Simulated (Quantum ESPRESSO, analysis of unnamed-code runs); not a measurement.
**A hop of O in SnO2 (P4_2/mnm), charge 0 (Quantum ESPRESSO)**

Wanted: path and barrier of a jump of O in SnO2 (P4_2/mnm) at charge 0. The case: V_O hop (2.6 Å), in a cell of 72 host atoms with 1 O taken out.

Program: Quantum ESPRESSO 7.5. Level of theory: Quantum ESPRESSO plane-wave DFT, PBEsol, GBRV 1.5 PBEsol potentials; nudged elastic band between two relaxed defect structures. Results are calculated unless marked as measured.

### Step 1. Starting point

The cell holds 71 atoms: 24 Sn and 47 O. Cell: a = 9.507 Å, b = 9.507 Å, c = 9.626 Å, α = 90.0°, β = 90.0°, γ = 90.0°. It derives from SnO2 (space group P4_2/mnm). Nearest the centre at fractional (0.500, 0.500, 0.500): O44 at 1.33 Å, Sn61 at 1.58 Å, Sn67 at 1.59 Å, O64 at 2.58 Å, O70 at 2.59 Å, O12 at 2.62 Å, O18 at 2.63 Å, Sn60 at 3.35 Å.

The cell's shortest repeat is 9.5 Å.

### Step 2. Relaxation of the start point, charge 0

A barrier is counted from a minimum, so both ends are relaxed first. Small random displacements break the symmetry of the ideal sites, so that the defect can distort if it gains by it.

Contents of pw.in:

```
&CONTROL
  calculation = 'relax'
  prefix = 'pwscf'
  outdir = './tmp'
  pseudo_dir = './pseudo'
  tprnfor = .true.
  disk_io = 'low'
  nstep = 70
  forc_conv_thr = 0.00078
  etot_conv_thr = 0.0001
/
&SYSTEM
  ibrav = 0
  nat = 71
  ntyp = 2
  ecutwfc = 36
  ecutrho = 288
  nbnd = 313
  occupations = 'fixed'
  nosym = .true.
/
&ELECTRONS
  conv_thr = 7d-08
  electron_maxstep = 100
  mixing_beta = 0.5
/
&IONS
  ion_dynamics = 'bfgs'
/
ATOMIC_SPECIES
Sn   118.7100 sn_pbesol_v1.4.uspp.F.UPF
O     15.9990 o_pbesol_v1.2.uspp.F.UPF
CELL_PARAMETERS angstrom
   9.5066964961    0.0000000000    0.0000000000
   0.0000000000    9.5066964961    0.0000000000
   0.0000000000    0.0000000000    9.6255699527
ATOMIC_POSITIONS crystal
Sn     0.2500095741    0.2523250888    0.1645594446
Sn    -0.0019956412   -0.0010188278   -0.0021946427
O      0.0970693365    0.4060230700    0.1655931525
O      0.4008060211    0.0987187009    0.1679490836
O      0.1534185438    0.1499293955   -0.0000973117
O      0.3483242859    0.3442535871   -0.0009020812
Sn     0.2479623644    0.2486179379    0.4980504973
Sn    -0.0005631758   -0.0030362490    0.3339751392
O      0.0971321490    0.4028301861    0.4968978411
O      0.3999872991    0.0966595593    0.5006390545
O      0.1504924021    0.1522607129    0.3317094401
O      0.3452997592    0.3490833552    0.3317193879
Sn     0.2499031896    0.2526326450    0.8316175307
Sn    -0.0020789800    0.0020559422    0.6678391032
O      0.0948253025    0.4031946959    0.8356461629
O      0.4003110706    0.0984653842    0.8335430448
O      0.1521576714    0.1558882251    0.6677297449
O      0.3440970147    0.3471129506    0.6680152084
Sn     0.2491628700    0.7530282777    0.1663753469
Sn     0.0012215774    0.5026336054   -0.0012217064
O      0.0981653937    0.9002607331    0.1674270595
O      0.4002582047    0.5955676646    0.1662087920
O      0.1545050083    0.6549003031   -0.0020965937
O      0.3458172759    0.8478476785   -0.0027716460
Sn     0.2489118111    0.7497714304    0.5029168066
Sn     0.0025671090    0.4987815669    0.3319778297
O      0.0964437307    0.9060642586    0.4991673632
O      0.1510701279    0.6553778642    0.3325503892
O      0.3463862904    0.8438293576    0.3333015965
Sn     0.2490059968    0.7526131285    0.8347787393
Sn    -0.0001015562    0.5028114354    0.6652547163
O      0.0996963059    0.9030493151    0.8348446787
O      0.4011716535    0.5974445868    0.8308897973
O      0.1502039815    0.6526357094    0.6654179446
O      0.3471522733    0.8498886810    0.6655863464
Sn     0.7476026737    0.2507892064    0.1685375367
Sn     0.4992606994   -0.0008630339    0.0029075964
O      0.5983511654    0.4002508959    0.1664538788
O      0.9031659574    0.0938741195    0.1674119641
O      0.6509979754    0.1554036982    0.0004582990
O      0.8473989856    0.3438759448   -0.0006066229
Sn     0.7472877764    0.2484639541    0.5004865229
Sn     0.4976679696    0.0009275333    0.3314439578
O      0.5986715551    0.4011249413    0.5017639964
O      0.9032716814    0.0944930642    0.5019615297
O      0.6561605771    0.1529221152    0.3327521689
O      0.8465951036    0.3448539489    0.3356505426
Sn     0.7482203190    0.2498321902    0.8307649051
Sn     0.4989594146   -0.0021236852    0.6687302172
O      0.5964394485    0.4061794575    0.8333757865
O      0.9007571934    0.0958515195    0.8314956469
O      0.6531157539    0.1505987175    0.6647211019
O      0.8450446055    0.3458292295    0.6689086138
Sn     0.7483635662    0.7474301708    0.1674788955
Sn     0.5021830824    0.4977443917   -0.0003194823
O      0.5959442940    0.9002989424    0.1678061430
O      0.9029656273    0.5972347083    0.1635654190
O      0.6550573339    0.6506991019   -0.0006187761
O      0.8452861868    0.8451255970    0.0019642082
Sn     0.7472691031    0.7515707781    0.4998202766
Sn     0.4984897239    0.4982609778    0.3354638034
O      0.5941219983    0.9016514631    0.5002046284
O      0.9056929118    0.5984574274    0.5008445310
O      0.6520580902    0.6505981029    0.3350063362
O      0.8496671144    0.8465389651    0.3348454601
Sn     0.7516815990    0.7517886382    0.8352915858
Sn     0.4992861542    0.5023736066    0.6647376689
O      0.5989922790    0.9042418204    0.8353917317
O      0.9052973533    0.5987013171    0.8319886937
O      0.6505650279    0.6542720952    0.6651834654
O      0.8469153139    0.8483720791    0.6638912148
K_POINTS gamma
```

Run with:

```bash
> OMP_NUM_THREADS=1 mpirun -n 4 pw.x -in pw.in > pw.out
```

What it wrote:

```text
[shortened: banners, details of potentials and solvers, and blank lines are left out]
     gamma-point specific algorithms are used
     one sub-group per band group will be used
     scalapack distributed-memory algorithm (size of sub-group:  2*  2 procs)
     bravais-lattice index     =            0
     lattice parameter (alat)  =      17.9651  a.u.
     unit-cell volume          =    5870.5976 (a.u.)^3
     number of atoms/cell      =           71
     number of atomic types    =            2
     number of electrons       =       618.00
     number of Kohn-Sham states=          313
     kinetic-energy cutoff     =      36.0000  Ry
     charge density cutoff     =     288.0000  Ry
     scf convergence threshold =      7.0E-08
     mixing beta               =       0.5000
     number of iterations used =            8  plain     mixing
     energy convergence thresh.=      1.0E-04
     force convergence thresh. =      7.8E-04
     Exchange-correlation= SLA  PW   PSX  PSC
                           (   1   4  10   8   0   0   0)
     nstep                     =           70
     crystal axes: (cart. coord. in units of alat)
               a(1) = (   1.000000   0.000000   0.000000 )
               a(2) = (   0.000000   1.000000   0.000000 )
               a(3) = (   0.000000   0.000000   1.012504 )
     PseudoPot. # 1 for Sn read from file:
     sn_pbesol_v1.4.uspp.F.UPF
     Pseudo is Ultrasoft + core correction, Zval = 14.0
[...]
PseudoPot. # 2 for O  read from file:
     o_pbesol_v1.2.uspp.F.UPF
     Pseudo is Ultrasoft + core correction, Zval =  6.0
[...]
atomic species   valence    mass     pseudopotential
     Sn               14.00   118.71000     Sn( 1.00)
     O                 6.00    15.99900     O ( 1.00)
     No symmetry found
     site n.     atom                  positions (alat units)
         1        Sn     tau(   1) = (   0.2500096   0.2523251   0.1666171  )
         2        Sn     tau(   2) = (  -0.0019956  -0.0010188  -0.0022221  )
         3        O      tau(   3) = (   0.0970693   0.4060231   0.1676638  )
         4        O      tau(   4) = (   0.4008060   0.0987187   0.1700491  )
         5        O      tau(   5) = (   0.1534185   0.1499294  -0.0000985  )
         6        O      tau(   6) = (   0.3483243   0.3442536  -0.0009134  )
         7        Sn     tau(   7) = (   0.2479624   0.2486179   0.5042782  )
         8        Sn     tau(   8) = (  -0.0005632  -0.0030362   0.3381512  )
[...]
number of k points=     1
                       cart. coord. in units 2pi/alat
        k(    1) = (   0.0000000   0.0000000   0.0000000), wk =   2.0000000
     Dense  grid:   242294 G-vectors     FFT dimensions: ( 100, 100, 100)
     Smooth grid:    85691 G-vectors     FFT dimensions: (  72,  72,  72)
     Check: negative core charge=   -0.000002
     starting charge     593.9989, renormalised to     618.0000
     Self-consistent Calculation
     iteration #  1     ecut=    36.00 Ry     beta= 0.50
     total energy              =   -5324.46860112 Ry
     estimated scf accuracy    <      19.13292555 Ry
     iteration #  2     ecut=    36.00 Ry     beta= 0.50
     total energy              =   -5329.96637305 Ry
     estimated scf accuracy    <       2.95930929 Ry
     iteration #  3     ecut=    36.00 Ry     beta= 0.50
     total energy              =   -5330.31737292 Ry
     estimated scf accuracy    <       0.20285775 Ry
[...]
estimated scf accuracy    <       0.00000820 Ry
[... 130 further cycles ...]
     iteration #  6     ecut=    36.00 Ry     beta= 0.50
     total energy              =   -5330.42448387 Ry
     estimated scf accuracy    <          4.7E-09 Ry
     iteration #  7     ecut=    36.00 Ry     beta= 0.50
     total energy              =   -5330.42448388 Ry
     estimated scf accuracy    <          7.0E-10 Ry
     iteration #  8     ecut=    36.00 Ry     beta= 0.50
     End of self-consistent calculation
          k = 0.0000 0.0000 0.0000 ( 10712 PWs)   bands (ev):
   -11.9213 -11.8428 -11.8215 -11.7566 -11.7404 -11.7135 -11.6461 -11.6016
   -11.5986 -11.5889 -11.5571 -11.5525 -11.5354 -11.5120 -11.5108 -11.5019
   -11.4906 -11.4438 -11.4286 -11.4243 -11.4065 -11.3953 -11.3667 -11.3568
   -11.3266 -11.2874 -11.2786 -11.2248 -11.2124 -11.1460 -11.0629 -11.0611
   -11.0524 -11.0342 -11.0330 -11.0218 -11.0118 -10.9941 -10.9830 -10.9809
   -10.9307 -10.9180 -10.9104 -10.9043 -10.9013 -10.8800 -10.8716 -10.8571
   -10.8528 -10.8391 -10.8300 -10.8293 -10.8130 -10.8062 -10.7901 -10.7839
   -10.7835 -10.7690 -10.7657 -10.7616 -10.7585 -10.7403 -10.7308 -10.7278
[...]
13.3535
     highest occupied, lowest unoccupied level (ev):     9.7218   11.7337
!    total energy              =   -5330.42448388 Ry
     estimated scf accuracy    <          1.0E-10 Ry
     The total energy is the sum of the following terms:
     one-electron contribution =   -1632.90672827 Ry
     hartree contribution      =    1293.59447347 Ry
     xc contribution           =   -1366.94793456 Ry
     ewald contribution        =   -3624.16429451 Ry
     convergence has been achieved in   8 iterations
     Forces acting on atoms (cartesian axes, Ry/au):
     atom    1 type  1   force =    -0.00004668   -0.00010376   -0.00002748
     atom    2 type  1   force =    -0.00026393    0.00036831   -0.00003684
     atom    3 type  2   force =    -0.00012706   -0.00026182   -0.00011047
     atom    4 type  2   force =     0.00006068   -0.00007753    0.00054680
     atom    5 type  2   force =     0.00055801   -0.00010333   -0.00000608
     atom    6 type  2   force =     0.00032610    0.00024432    0.00005552
     atom    7 type  1   force =    -0.00051450    0.00006910    0.00002900
     atom    8 type  1   force =     0.00006893    0.00011215    0.00023656
[...]
Total force =     0.003995     Total SCF correction =     0.000046
     Energy error            =      3.5E-05 Ry
     Gradient error          =      9.2E-04 Ry/Bohr
     number of scf cycles    =  16
     number of bfgs steps    =  15
     energy             old  =   -5330.4244489379 Ry
     energy             new  =   -5330.4244838766 Ry
     CASE: energy            _new < energy            _old
     new trust radius        =       0.0044307452 bohr
     new conv_thr            =       0.0000000007 Ry
ATOMIC_POSITIONS (crystal)
Sn               0.2483945620        0.2504547455        0.1662432458
Sn               0.0032655158       -0.0039169277       -0.0000939267
O                0.0961808957        0.4035851637        0.1664320168
O                0.4003175814        0.0962576003        0.1682133317
O                0.1527257672        0.1516753010       -0.0001147366
O                0.3469353635        0.3467053785       -0.0000846809
Sn               0.2475774638        0.2482955579        0.4999164792
Sn              -0.0038786133        0.0033063946        0.3318229294
[...]
Check: negative core charge=   -0.000002
     Self-consistent Calculation
     iteration #  1     ecut=    36.00 Ry     beta= 0.50
     total energy              =   -5330.42450522 Ry
     estimated scf accuracy    <       0.00001598 Ry
     iteration #  2     ecut=    36.00 Ry     beta= 0.50
     total energy              =   -5330.42450699 Ry
     estimated scf accuracy    <       0.00000254 Ry
     iteration #  3     ecut=    36.00 Ry     beta= 0.50
     total energy              =   -5330.42450748 Ry
     estimated scf accuracy    <       0.00000074 Ry
[...]
estimated scf accuracy    <       0.00000011 Ry
     iteration #  5     ecut=    36.00 Ry     beta= 0.50
     total energy              =   -5330.42450765 Ry
     estimated scf accuracy    <       0.00000002 Ry
     iteration #  6     ecut=    36.00 Ry     beta= 0.50
     total energy              =   -5330.42450766 Ry
     estimated scf accuracy    <          3.4E-09 Ry
     iteration #  7     ecut=    36.00 Ry     beta= 0.50
     End of self-consistent calculation
          k = 0.0000 0.0000 0.0000 ( 10712 PWs)   bands (ev):
   -11.9213 -11.8430 -11.8220 -11.7577 -11.7405 -11.7129 -11.6459 -11.6017
   -11.5988 -11.5893 -11.5570 -11.5520 -11.5354 -11.5118 -11.5106 -11.5017
   -11.4913 -11.4437 -11.4283 -11.4244 -11.4064 -11.3953 -11.3669 -11.3569
   -11.3262 -11.2877 -11.2787 -11.2246 -11.2124 -11.1460 -11.0635 -11.0615
   -11.0527 -11.0350 -11.0332 -11.0221 -11.0119 -10.9943 -10.9830 -10.9811
   -10.9311 -10.9183 -10.9101 -10.9045 -10.9016 -10.8802 -10.8716 -10.8575
   -10.8531 -10.8390 -10.8298 -10.8290 -10.8129 -10.8060 -10.7901 -10.7842
   -10.7837 -10.7689 -10.7657 -10.7615 -10.7585 -10.7401 -10.7301 -10.7277
[...]
13.3532
     highest occupied, lowest unoccupied level (ev):     9.7215   11.7329
!    total energy              =   -5330.42450766 Ry
     estimated scf accuracy    <          5.8E-10 Ry
     The total energy is the sum of the following terms:
     one-electron contribution =   -1632.91409425 Ry
     hartree contribution      =    1293.59786893 Ry
     xc contribution           =   -1366.94748347 Ry
     ewald contribution        =   -3624.16079887 Ry
     convergence has been achieved in   7 iterations
     Forces acting on atoms (cartesian axes, Ry/au):
     atom    1 type  1   force =     0.00012041   -0.00010887   -0.00000330
     atom    2 type  1   force =    -0.00024557    0.00039052   -0.00019326
     atom    3 type  2   force =    -0.00012717   -0.00022264   -0.00016870
     atom    4 type  2   force =     0.00001760   -0.00002154    0.00026926
     atom    5 type  2   force =     0.00019238   -0.00014754    0.00002347
     atom    6 type  2   force =     0.00044401    0.00028782    0.00009705
     atom    7 type  1   force =    -0.00001390    0.00035353    0.00000668
     atom    8 type  1   force =    -0.00019922    0.00009216    0.00019405
[...]
Total force =     0.003250     Total SCF correction =     0.000087
     Energy error            =      2.4E-05 Ry
     Gradient error          =      6.9E-04 Ry/Bohr
     bfgs converged in  17 scf cycles and  16 bfgs steps
     (criteria: energy <  1.0E-04 Ry, force <  7.8E-04 Ry/Bohr)
     End of BFGS Geometry Optimization
     Final energy             =   -5330.4245076578 Ry
Begin final coordinates
ATOMIC_POSITIONS (crystal)
Sn               0.2483945620        0.2504547455        0.1662432458
Sn               0.0032655158       -0.0039169277       -0.0000939267
O                0.0961808957        0.4035851637        0.1664320168
O                0.4003175814        0.0962576003        0.1682133317
O                0.1527257672        0.1516753010       -0.0001147366
O                0.3469353635        0.3467053785       -0.0000846809
Sn               0.2475774638        0.2482955579        0.4999164792
Sn              -0.0038786133        0.0033063946        0.3318229294
[...]
End final coordinates
   JOB DONE.
```

Elapsed: 15 min, on 4 MPI ranks of Arm Neoverse V1, shared host; peak memory 1.6 GiB; 61 min of CPU time.

The steps of the relaxation:

| step | energy less that of the first step (eV) |
| --- | --- |
| 0 | 0.0000 |
| 1 | -0.5440 |
| 2 | -0.6955 |
| 3 | -0.7578 |
| 4 | -0.8185 |
| 5 | -0.8523 |
| 6 | -0.8765 |
| 7 | -0.8907 |
| 8 | -0.9007 |
| 9 | -0.9068 |
| 10 | -0.9106 |
| 11 | -0.9131 |
| 12 | -0.9150 |
| 13 | -0.9162 |
| 14 | -0.9169 |
| 15 | -0.9174 |
| 16 | -0.9177 |

The atoms that moved most (Å):

| atom | dx | dy | dz | length |
| --- | --- | --- | --- | --- |
| Sn25 | -0.096 | 0.104 | -0.029 | 0.144 |
| Sn67 | 0.062 | -0.084 | 0.097 | 0.143 |
| O28 | 0.094 | -0.089 | 0.045 | 0.137 |
| Sn61 | 0.071 | -0.045 | -0.101 | 0.132 |
| O35 | 0.063 | -0.112 | -0.030 | 0.131 |
| O34 | 0.104 | -0.064 | -0.028 | 0.125 |
| O44 | -0.069 | 0.067 | -0.018 | 0.097 |
| O29 | 0.070 | -0.054 | 0.038 | 0.097 |

Neighbours of O44 at the end:

| atom | distance (Å) |
| --- | --- |
| Sn61 | 2.038 |
| Sn67 | 2.039 |
| Sn42 | 2.119 |
| O70 | 2.880 |
| O64 | 2.880 |
| O12 | 2.880 |
| O18 | 2.882 |
| O46 | 2.931 |
| O52 | 2.931 |
| O47 | 2.932 |
| O53 | 2.933 |

Read from the output:

```
highest filled level                                                                              : 9.721 eV
lowest empty level                                                                                : 11.73 eV
r.m.s. move of the farther half of the atoms                                                      : 0.02462 Å
largest move from the ideal geometry of this structure, a common shift of the far atoms taken out : 0.1554 Å
```

The relaxation gained 0.918 eV and ended with a largest force component of 0.018 eV/Å.

(Part 1 of 3 ends here.)

[Logs are printed without paths, hosts, clocks, repeated set-up lines and the standing remarks that a program may print on its own settings, such as how far it seeks lower states.]

[Hosts, paths, dates, database ids (printed as entryN), source tags and the programs' standing remarks are cut or masked in the printed files.]
